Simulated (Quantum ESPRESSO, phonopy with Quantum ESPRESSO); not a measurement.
# Grüneisen parameters and expansion of PbSe (Fm-3m), part 5 of 7

Aim: how the vibrations of PbSe shift with volume, and the expansion that follows.

Experimental results on record:
- heat capacity C_P per formula unit 50 J/mol/K near room temperature (given in “The role of ionized impurity scattering on the thermoelectric performances of rock salt AgPbmSnSe2+m”, 2016, arxiv:1604.03822)

Quantum ESPRESSO 7.5; DFT PBE, scalar-relativistic, plane waves, GBRV ultrasoft pseudopotentials.

So far. Step 4 (Ground state at this cell): On a basis chosen for the relaxed cell the pressure is -0.004 GPa, small enough for phonons. Step 5 (A displaced supercell): At this level the gap is 0.43 eV on the k-mesh of the self-consistent run, which can miss the band edges.

### Step 7. Phonons, V/V0 1

This step: DFT PBE, scalar-relativistic, plane waves, GBRV ultrasoft pseudopotentials (phonopy with Quantum ESPRESSO 4.10.0 / 7.5).

Run time: 15 min. Hardware: 4 threads of Arm Neoverse V1, shared host; 57 min of CPU time.

This step gave:

| Item | Value |
| --- | --- |
| point group | m-3m |
| highest frequency | 137.4 cm⁻¹ |
| Debye temperature from the second moment | 145 K |
| lowest frequency on the path | 0 cm⁻¹ |
| zero-point energy | 0.02732 eV/cell |
| Γ frequencies | 0, 0, 0, 25.31, 25.31, 25.31 cm⁻¹ (negative: imaginary) |

Phonopy, no LO-TO term. Phonon branches along the path, in cm⁻¹:

| point | branch 1 | branch 2 | branch 3 | branch 4 | branch 5 | branch 6 |
| --- | --- | --- | --- | --- | --- | --- |
| Γ | 0 | 0 | 0 | 25 | 25 | 25 |
| halfway | 42 | 42 | 47 | 78 | 78 | 84 |
| X | 31 | 31 | 42 | 65 | 65 | 77 |
| halfway | 32 | 41 | 45 | 71 | 75 | 83 |
| U | 35 | 53 | 59 | 85 | 95 | 96 |
| jump to K | 35 | 53 | 59 | 85 | 95 | 96 |
| halfway | 31 | 53 | 69 | 88 | 95 | 104 |
| Γ | 0 | 0 | 0 | 25 | 25 | 25 |
| halfway | 36 | 36 | 68 | 83 | 83 | 98 |
| L | 50 | 50 | 96 | 115 | 115 | 137 |
| halfway | 43 | 51 | 80 | 101 | 105 | 119 |
| W | 48 | 51 | 51 | 89 | 94 | 94 |
| halfway | 40 | 41 | 48 | 78 | 80 | 87 |
| X | 31 | 31 | 42 | 65 | 65 | 77 |

The phonon branches as a text plot (rows in cm⁻¹):

```
    135 |                                       *****
    129 |                                      *     *
    123 |
    117 |                   **               **  ***  *
    112 |                     **                * **** *
    106 |                  ******              *     ** *
    100 |                   **              *         ***
     94 |                ***  ***            ** *****  * ****
     89 |       **      **      ***            *     *  ******
     83 |     **  *    * **                 *         *       *
     77 |     ***********   **** **        * **              * **
     72 |    *         **  *    ***                    *      **
     66 |          ****            **      **           *       *
     60 |                 ****** ****
     54 |  **            **     *  **    ***             *
     49 |     *****     **               **    ***************
     43 |    ***** ******        ****        **      *****  *****
     37 | *  *    *       ******     *  *** *                 *
     31 |  **      *******      *  **   *  *                   **
     26 |*                       **  ***
     20 | *                        ***  ***
     14 | *                          *  *
      9 |
      3 |*                            **
         Γ           X  U|K            Γ         L        W     X
```

Harmonic. Thermo, by row:

```csv
T (K),F_vib (meV/atom),S (J/mol-atom/K),C_V (J/mol-atom/K)
0,13.66,0,0
50,11.25,12.71,17.25
100,0.76,26.76,22.52
150,-15.69,36.19,23.81
200,-36.32,43.11,24.29
250,-60.12,48.56,24.52
300,-86.48,53.05,24.65
350,-115,56.85,24.72
400,-145.3,60.16,24.77
450,-177.3,63.08,24.81
500,-210.6,65.69,24.83
550,-245.3,68.06,24.85
600,-281.1,70.22,24.86
650,-318.1,72.21,24.88
700,-356,74.06,24.88
750,-394.8,75.77,24.89
800,-434.5,77.38,24.9
850,-475,78.89,24.9
900,-516.2,80.31,24.91
950,-558.2,81.66,24.91
1000,-600.8,82.94,24.91
```

Phonopy on the run's constants, 15x15x15 mesh, Gaussian sigma 2.0 cm⁻¹. The modes by wavenumber; read off at these points; values in 1/cm⁻¹/cell:

| wavenumber (cm⁻¹) | Pb | Se |
| --- | --- | --- |
| -5.0 | 9.1e-6 | 0 |
| 0.0 | 1.3e-4 | 4.9e-5 |
| 5.0 | 2.0e-6 | 2.0e-6 |
| 10.0 | 2.4e-4 | 2.6e-5 |
| 15.0 | 0.00139 | 1.1e-4 |
| 20.0 | 0.00340 | 1.6e-4 |
| 25.0 | 0.00721 | 2.5e-4 |
| 30.0 | 0.0179 | 3.6e-4 |
| 35.0 | 0.0785 | 0.00184 |
| 38.5 | 0.105 | 0.0014 |
| 40.0 | 0.101 | 9.8e-4 |
| 45.0 | 0.0811 | 0.00157 |
| 50.0 | 0.0934 | 0.00422 |
| 55.0 | 0.0548 | 0.00252 |
| 60.0 | 0.0283 | 0.00484 |
| 65.0 | 0.0238 | 0.00740 |
| 70.0 | 0.0321 | 0.0146 |
| 70.9 | 0.0328 | 0.0154 |
| 75.0 | 0.0265 | 0.0223 |
| 80.0 | 0.0214 | 0.0395 |
| 85.0 | 0.0159 | 0.0562 |
| 90.0 | 0.00986 | 0.0761 |
| 95.0 | 0.00356 | 0.0866 |
| 97.2 | 0.0011 | 0.0932 |
| 100.0 | 1.4e-4 | 0.0821 |
| 105.0 | 5.3e-5 | 0.0739 |
| 110.0 | 2.4e-5 | 0.0508 |
| 115.0 | 1.0e-5 | 0.0335 |
| 120.0 | 5.0e-6 | 0.0131 |
| 125.0 | 0 | 0.0133 |
| 130.0 | 0 | 0.00769 |
| 135.0 | 0 | 0.00375 |
| 140.0 | 0 | 2.6e-4 |
| 145.0 | 0 | 0 |

No LO-TO term. Modes at Γ, with each element's share of the kinetic energy:

```
mode  frequency (cm⁻¹)  symmetry  Pb %  Se %
   1               0.0       T1u    72    28
   2               0.0       T1u    72    28
   3               0.0       T1u    72    28
   4              25.3       T1u    28    72
   5              25.3       T1u    28    72
   6              25.3       T1u    28    72
```

Displacements in mode 6 (25.3 cm⁻¹), the largest set to 1:
```
Pb1  0.00  0.00 -0.38
Se2  0.00  0.00  1.00
```

No mode is imaginary beyond numerical noise along the path.

The time given is that of the 2 pw.x runs on displaced cells behind this step, not all of which are shown.

### Step 8. Ground state at this cell, V/V0 1.015

A tight ground state at this cell gives the energy and pressure of this member.

This step: DFT PBE, scalar-relativistic, plane waves, GBRV ultrasoft pseudopotentials (Quantum ESPRESSO 7.5).

System of this step: PbSe. It takes space group Fm-3m (No. 225, cubic). The conventional cell has a = 6.244 Å, b = 6.244 Å, c = 6.244 Å, α = 90.00°, β = 90.00°, γ = 90.00°. Nearest to Pb lie 6 Se at 3.12 Å. Nearest to Se lie 6 Pb at 3.12 Å. Farther neighbours and most contacts between anions are not listed.

The input, scf.in:

```
&control
   calculation = 'scf'
   prefix = 'x'
   outdir = './tmp'
   pseudo_dir = './pseudo'
   tprnfor = .true.
   tstress = .true.
/
&system
   ibrav = 0
   nat = 2
   ntyp = 2
   ecutwfc = 40.0
   ecutrho = 240.0
   occupations = 'smearing'
   smearing = 'gaussian'
   degauss = 0.002
/
&electrons
   conv_thr = 1.0d-12
   mixing_beta = 0.7
   electron_maxstep = 100
/
ATOMIC_SPECIES
 Pb    207.2000  Pb.upf
 Se     78.9710  Se.upf
CELL_PARAMETERS angstrom
     0.000000000    3.122075625    3.122075625
     3.122075625    0.000000000    3.122075625
     3.122075625    3.122075625    0.000000000
ATOMIC_POSITIONS crystal
 Pb     0.000000000   0.000000000   0.000000000
 Se     0.500000000   0.500000000   0.500000000
K_POINTS automatic
 10 10 10 0 0 0
```

Run with:

```sh
$ OMP_NUM_THREADS=1 mpirun -n 4 pw.x -nk 4 -in scf.in > scf.out
```

The log of the run:

```text
[banner, memory and clock lines left out]
Program PWSCF v.7.5

     Message from routine setup:
     using ibrav=0 with symmetry is DISCOURAGED, use correct ibrav instead

     G-vector sticks info

     bravais-lattice index     =            0
     lattice parameter (alat)  =       8.3437  a.u.
     unit-cell volume          =     410.7304 (a.u.)^3
     number of atoms/cell      =            2
     number of atomic types    =            2
[...]
Total force =     0.000000     Total SCF correction =     0.000000

     Computing stress (Cartesian axis) and pressure

     negative rho (up, down):  1.527E-02 0.000E+00
          total   stress  (Ry/bohr**3)                   (kbar)     P=       -6.79
[...]
0.00000000  -0.00004616   0.00000000            0.00       -6.79        0.00
   0.00000000   0.00000000  -0.00004616            0.00        0.00       -6.79

     XML data file, charge density, pseudopotentials, collected wavefunctions
[key lines of the parts left out:]
!    total energy              =    -207.84249442 Ry
the Fermi energy is     7.4731 ev
convergence has been achieved in  12 iterations
```

Elapsed: 11 s, on 4 MPI ranks; 43 s of CPU time.

At this level the gap is 0.48 eV on the k-mesh of the self-consistent run, which can miss the band edges.

### Step 9. Forces on a displaced cell

One atom (for the harmonic constants) or a pair of atoms (for the cubic ones) is moved by a few hundredths of an ångström; the forces on all atoms give a column of force constants. The threshold is tight because the forces are small.

System of this step: PbSe. It takes space group Imm2 (No. 44, orthorhombic). The conventional cell has a = 8.831 Å, b = 12.488 Å, c = 8.831 Å, α = 90.00°, β = 90.00°, γ = 90.00°. Pb has 6 Se at 3.11 to 3.14 Å nearest. Nearest to Pb lie 6 Se at 3.12 Å. Se has 6 Pb at 3.12 Å nearest. Farther neighbours and most contacts between anions are not listed.

The input, disp-00001.in:

```
&control
   calculation = 'scf'
   prefix = 'x'
   outdir = './tmp'
   pseudo_dir = './pseudo'
   tprnfor = .true.
   disk_io = 'none'
/
&system
   ibrav = 0
   nat = 16
   ntyp = 2
   ecutwfc = 40.0
   ecutrho = 240.0
   occupations = 'smearing'
   smearing = 'gaussian'
   degauss = 0.002
/
&electrons
   conv_thr = 1.0d-11
   mixing_beta = 0.7
   electron_maxstep = 100
/
ATOMIC_SPECIES
 Pb    207.2000  Pb.upf
 Se     78.9710  Se.upf
CELL_PARAMETERS angstrom
     0.000000000    6.244151250    6.244151250
     6.244151250    0.000000000    6.244151250
     6.244151250    6.244151250    0.000000000
ATOMIC_POSITIONS crystal
 Pb     0.002264861   0.000000000   0.000000000
 Pb     0.500000000   0.000000000   0.000000000
 Pb     0.000000000   0.500000000   0.000000000
 Pb     0.500000000   0.500000000   0.000000000
 Pb     0.000000000   0.000000000   0.500000000
 Pb     0.500000000   0.000000000   0.500000000
 Pb     0.000000000   0.500000000   0.500000000
 Pb     0.500000000   0.500000000   0.500000000
 Se     0.250000000   0.250000000   0.250000000
 Se     0.750000000   0.250000000   0.250000000
 Se     0.250000000   0.750000000   0.250000000
 Se     0.750000000   0.750000000   0.250000000
 Se     0.250000000   0.250000000   0.750000000
 Se     0.750000000   0.250000000   0.750000000
 Se     0.250000000   0.750000000   0.750000000
 Se     0.750000000   0.750000000   0.750000000
K_POINTS automatic
 4 4 4 0 0 0
```

Run with:

```sh
$ OMP_NUM_THREADS=1 mpirun -n 2 pw.x -nk 2 -in disp-00001.in > disp-00001.out
```

The log of the run:

```text
[banner, memory and clock lines left out]
Program PWSCF v.7.5

     Message from routine setup:
     using ibrav=0 with symmetry is DISCOURAGED, use correct ibrav instead

     G-vector sticks info

     bravais-lattice index     =            0
     lattice parameter (alat)  =      16.6873  a.u.
     unit-cell volume          =    3285.8432 (a.u.)^3
     number of atoms/cell      =           16
     number of atomic types    =            2
[...]
atom    2 type  1   force =     0.00000000    0.00053708    0.00053708
     atom    3 type  1   force =     0.00046059    0.00000650    0.00007645
[...]
atom   15 type  2   force =     0.00000146    0.00001979    0.00001979
     atom   16 type  2   force =     0.00000019   -0.00002648   -0.00002648

     Total force =     0.002316     Total SCF correction =     0.000006
     Message from routine punch:
     Nothing written, as per user request (disk_io='none')
[key lines of the parts left out:]
!    total energy              =   -1662.74025400 Ry
the Fermi energy is     7.5114 ev
convergence has been achieved in  14 iterations
```

The job ended after 14 min (2 MPI ranks; 28 min of CPU time).

### Step 10. Phonons, V/V0 1.015

This step: DFT PBE, scalar-relativistic, plane waves, GBRV ultrasoft pseudopotentials (phonopy with Quantum ESPRESSO 4.10.0 / 7.5).

The job ended after 15 min (4 threads).

No mode is imaginary beyond numerical noise along the path.

The time given is that of the 2 pw.x runs on displaced cells behind this step, not all of which are shown.

### Step 11. Ground state at this cell, V/V0 0.985

A tight ground state at this cell gives the energy and pressure of this member.

This step: DFT PBE, scalar-relativistic, plane waves, GBRV ultrasoft pseudopotentials (Quantum ESPRESSO 7.5).

System of this step: PbSe. It takes space group Fm-3m (No. 225, cubic). The conventional cell has a = 6.182 Å, b = 6.182 Å, c = 6.182 Å, α = 90.00°, β = 90.00°, γ = 90.00°. Nearest to Pb lie 6 Se at 3.09 Å. Nearest to Se lie 6 Pb at 3.09 Å. Farther neighbours and most contacts between anions are not listed.

scf.in: that of step 8 with these lines changed.

```diff
@@ -27,5 +27,5 @@
 CELL_PARAMETERS angstrom
-     0.000000000    3.122075625    3.122075625
-     3.122075625    0.000000000    3.122075625
-     3.122075625    3.122075625    0.000000000
+     0.000000000    3.091008135    3.091008135
+     3.091008135    0.000000000    3.091008135
+     3.091008135    3.091008135    0.000000000
 ATOMIC_POSITIONS crystal
```

Run with:

```sh
$ OMP_NUM_THREADS=1 mpirun -n 4 pw.x -nk 4 -in scf.in > scf.out
```

The log of the run:

```text
[banner, memory and clock lines left out]
Program PWSCF v.7.5

     Message from routine setup:
     using ibrav=0 with symmetry is DISCOURAGED, use correct ibrav instead

     G-vector sticks info

     bravais-lattice index     =            0
     lattice parameter (alat)  =       8.2606  a.u.
     unit-cell volume          =     398.5906 (a.u.)^3
     number of atoms/cell      =            2
     number of atomic types    =            2
[...]
Total force =     0.000000     Total SCF correction =     0.000000

     Computing stress (Cartesian axis) and pressure

     negative rho (up, down):  1.518E-02 0.000E+00
          total   stress  (Ry/bohr**3)                   (kbar)     P=        7.28
[...]
-0.00000000   0.00004948  -0.00000000           -0.00        7.28       -0.00
  -0.00000000  -0.00000000   0.00004948           -0.00       -0.00        7.28

     XML data file, charge density, pseudopotentials, collected wavefunctions
[key lines of the parts left out:]
!    total energy              =    -207.84246919 Ry
the Fermi energy is     7.8857 ev
convergence has been achieved in  12 iterations
```

The job ended after 11 s (4 MPI ranks; 44 s of CPU time).

The run ends at a pressure of 0.73 GPa.

### Step 12. A displaced supercell

One atom (for the harmonic constants) or a pair of atoms (for the cubic ones) is moved by a few hundredths of an ångström; the forces on all atoms give a column of force constants. The threshold is tight because the forces are small.

System of this step: PbSe. The structure is orthorhombic, space group Imm2 (No. 44). The conventional cell has a = 8.743 Å, b = 12.364 Å, c = 8.743 Å, α = 90.00°, β = 90.00°, γ = 90.00°. Pb has 6 Se at 3.08 to 3.11 Å nearest. Nearest to Pb lie 6 Se at 3.09 Å. Se has 6 Pb at 3.09 Å nearest. Farther neighbours and most contacts between anions are not listed.

disp-00001.in: that of step 9 with these lines changed.

```diff
@@ -27,7 +27,7 @@
 CELL_PARAMETERS angstrom
-     0.000000000    6.244151250    6.244151250
-     6.244151250    0.000000000    6.244151250
-     6.244151250    6.244151250    0.000000000
+     0.000000000    6.182016270    6.182016270
+     6.182016270    0.000000000    6.182016270
+     6.182016270    6.182016270    0.000000000
 ATOMIC_POSITIONS crystal
- Pb     0.002264861   0.000000000   0.000000000
+ Pb     0.002287625   0.000000000   0.000000000
  Pb     0.500000000   0.000000000   0.000000000
```

Run with:

```sh
$ OMP_NUM_THREADS=1 mpirun -n 2 pw.x -nk 2 -in disp-00001.in > disp-00001.out
```

The log of the run:

```text
[banner, memory and clock lines left out]
Program PWSCF v.7.5

     Message from routine setup:
     using ibrav=0 with symmetry is DISCOURAGED, use correct ibrav instead

     G-vector sticks info

     bravais-lattice index     =            0
     lattice parameter (alat)  =      16.5213  a.u.
     unit-cell volume          =    3188.7247 (a.u.)^3
     number of atoms/cell      =           16
     number of atomic types    =            2
[...]
atom    2 type  1   force =    -0.00000000    0.00056857    0.00056857
     atom    3 type  1   force =     0.00047878    0.00000740    0.00008985
[...]
atom   15 type  2   force =    -0.00000026    0.00000790    0.00000790
     atom   16 type  2   force =     0.00000016   -0.00003247   -0.00003247

     Total force =     0.002562     Total SCF correction =     0.000004
     Message from routine punch:
     Nothing written, as per user request (disk_io='none')
[key lines of the parts left out:]
!    total energy              =   -1662.74011012 Ry
the Fermi energy is     7.9107 ev
convergence has been achieved in  15 iterations
```

It took 15 min on 2 MPI ranks; 29 min of CPU time.

### Step 13. Phonons, V/V0 0.985

This step: DFT PBE, scalar-relativistic, plane waves, GBRV ultrasoft pseudopotentials (phonopy with Quantum ESPRESSO 4.10.0 / 7.5).

Run time: 15 min. Hardware: 4 threads; 58 min of CPU time.

Phonopy, no LO-TO term. Phonon branches along the path, in cm⁻¹:

```
    point  branch 1  branch 2  branch 3  branch 4  branch 5  branch 6
        Γ         0         0         0        35        35        35
  halfway        44        44        50        83        83        87
        X        32        32        45        70        70        80
  halfway        34        43        48        76        79        86
        U        37        55        61        89        98        99
jump to K        37        55        61        89        98        99
  halfway        34        54        71        92        99       107
        Γ         0         0         0        35        35        35
  halfway        38        38        70        87        87       102
        L        52        52        98       119       119       140
  halfway        45        53        82       105       109       122
        W        50        53        53        93        97        97
  halfway        42        43        50        82        84        90
        X        32        32        45        70        70        80
```

The phonon branches as a text plot (rows in cm⁻¹):

```
    137 |                                       *****
    131 |                                      *     *
    126 |
    120 |                   **               **  ***  *
    114 |                     **                *   ** *
    108 |                  ******              *     ** *
    102 |                   ****            ***       ****
     96 |                ***    *               *****   *****
     90 |       **      * *     ***            *     *   *****
     85 |     *******  ***       **        ****       *      ***
     79 |    *    *  ****   **** **                           * *
     73 |    *     ****    *    *          *           *       **
     67 |                          **       *           *
     61 |  **             ****** ****    **              *
     55 |                **     *        ***          *******
     50 |     *****    **                      *******    ******
     44 | *  ***** *****         *****  *    **       ****   *  *
     38 |*   *    *   * ********      ***** *                 **
     32 |  **      *****        *****      *                    *
     26 |                            *   **
     20 | *                        ***  *
     15 |                            *  *
      9 |
      3 |*                            **
         Γ           X  U|K            Γ         L        W     X
```

No mode is imaginary beyond numerical noise along the path. The highest zone-centre mode (no LO–TO term) moved by +39.9 % for a volume change of -1.5 %.

The time given is that of the 2 pw.x runs on displaced cells behind this step, not all of which are shown.

### Step 14. Self-consistent run, V/V0 1.03

A tight ground state at this cell gives the energy and pressure of this member.

This step: DFT PBE, scalar-relativistic, plane waves, GBRV ultrasoft pseudopotentials (Quantum ESPRESSO 7.5).

System of this step: PbSe. It takes space group Fm-3m (No. 225, cubic). Conventional cell: a = 6.275 Å, b = 6.275 Å, c = 6.275 Å, α = 90.00°, β = 90.00°, γ = 90.00°. Pb has 6 Se at 3.14 Å nearest. Nearest to Se lie 6 Pb at 3.14 Å. Farther neighbours and most contacts between anions are not listed.

scf.in: that of step 11 with these lines changed.

```diff
@@ -27,5 +27,5 @@
 CELL_PARAMETERS angstrom
-     0.000000000    3.091008135    3.091008135
-     3.091008135    0.000000000    3.091008135
-     3.091008135    3.091008135    0.000000000
+     0.000000000    3.137380162    3.137380162
+     3.137380162    0.000000000    3.137380162
+     3.137380162    3.137380162    0.000000000
 ATOMIC_POSITIONS crystal
```

Run with:

```sh
$ OMP_NUM_THREADS=1 mpirun -n 4 pw.x -nk 4 -in scf.in > scf.out
```

The log of the run:

```text
[banner, memory and clock lines left out]
Program PWSCF v.7.5

     Message from routine setup:
     using ibrav=0 with symmetry is DISCOURAGED, use correct ibrav instead

     G-vector sticks info

     bravais-lattice index     =            0
     lattice parameter (alat)  =       8.3846  a.u.
     unit-cell volume          =     416.8003 (a.u.)^3
     number of atoms/cell      =            2
     number of atomic types    =            2
[...]
Total force =     0.000000     Total SCF correction =     0.000000

     Computing stress (Cartesian axis) and pressure

     negative rho (up, down):  1.532E-02 0.000E+00
          total   stress  (Ry/bohr**3)                   (kbar)     P=      -13.01
[...]
-0.00000000  -0.00008845  -0.00000000           -0.00      -13.01       -0.00
  -0.00000000  -0.00000000  -0.00008845           -0.00       -0.00      -13.01

     XML data file, charge density, pseudopotentials, collected wavefunctions
[key lines of the parts left out:]
!    total energy              =    -207.84209450 Ry
the Fermi energy is     7.2752 ev
convergence has been achieved in  13 iterations
```

Wall time 11 s (4 MPI ranks).

The run ends at a pressure of -1.30 GPa.

(Part 5 of 7 ends here.)

[Logs are printed without paths, hosts, clocks, repeated set-up lines and the standing remarks that a program may print on its own settings, such as how far it seeks lower states.]

[Hosts, paths, dates, database ids (printed as entryN), source tags and the programs' standing remarks are cut or masked in the printed files.]

[A step with changed settings may run another functional than the one named; its input shows which.]

[Pressures of single members of a volume series are the stress at the run's cutoff; with an incomplete basis they can lie off −dE/dV of the same runs, and they are not shown converged.]
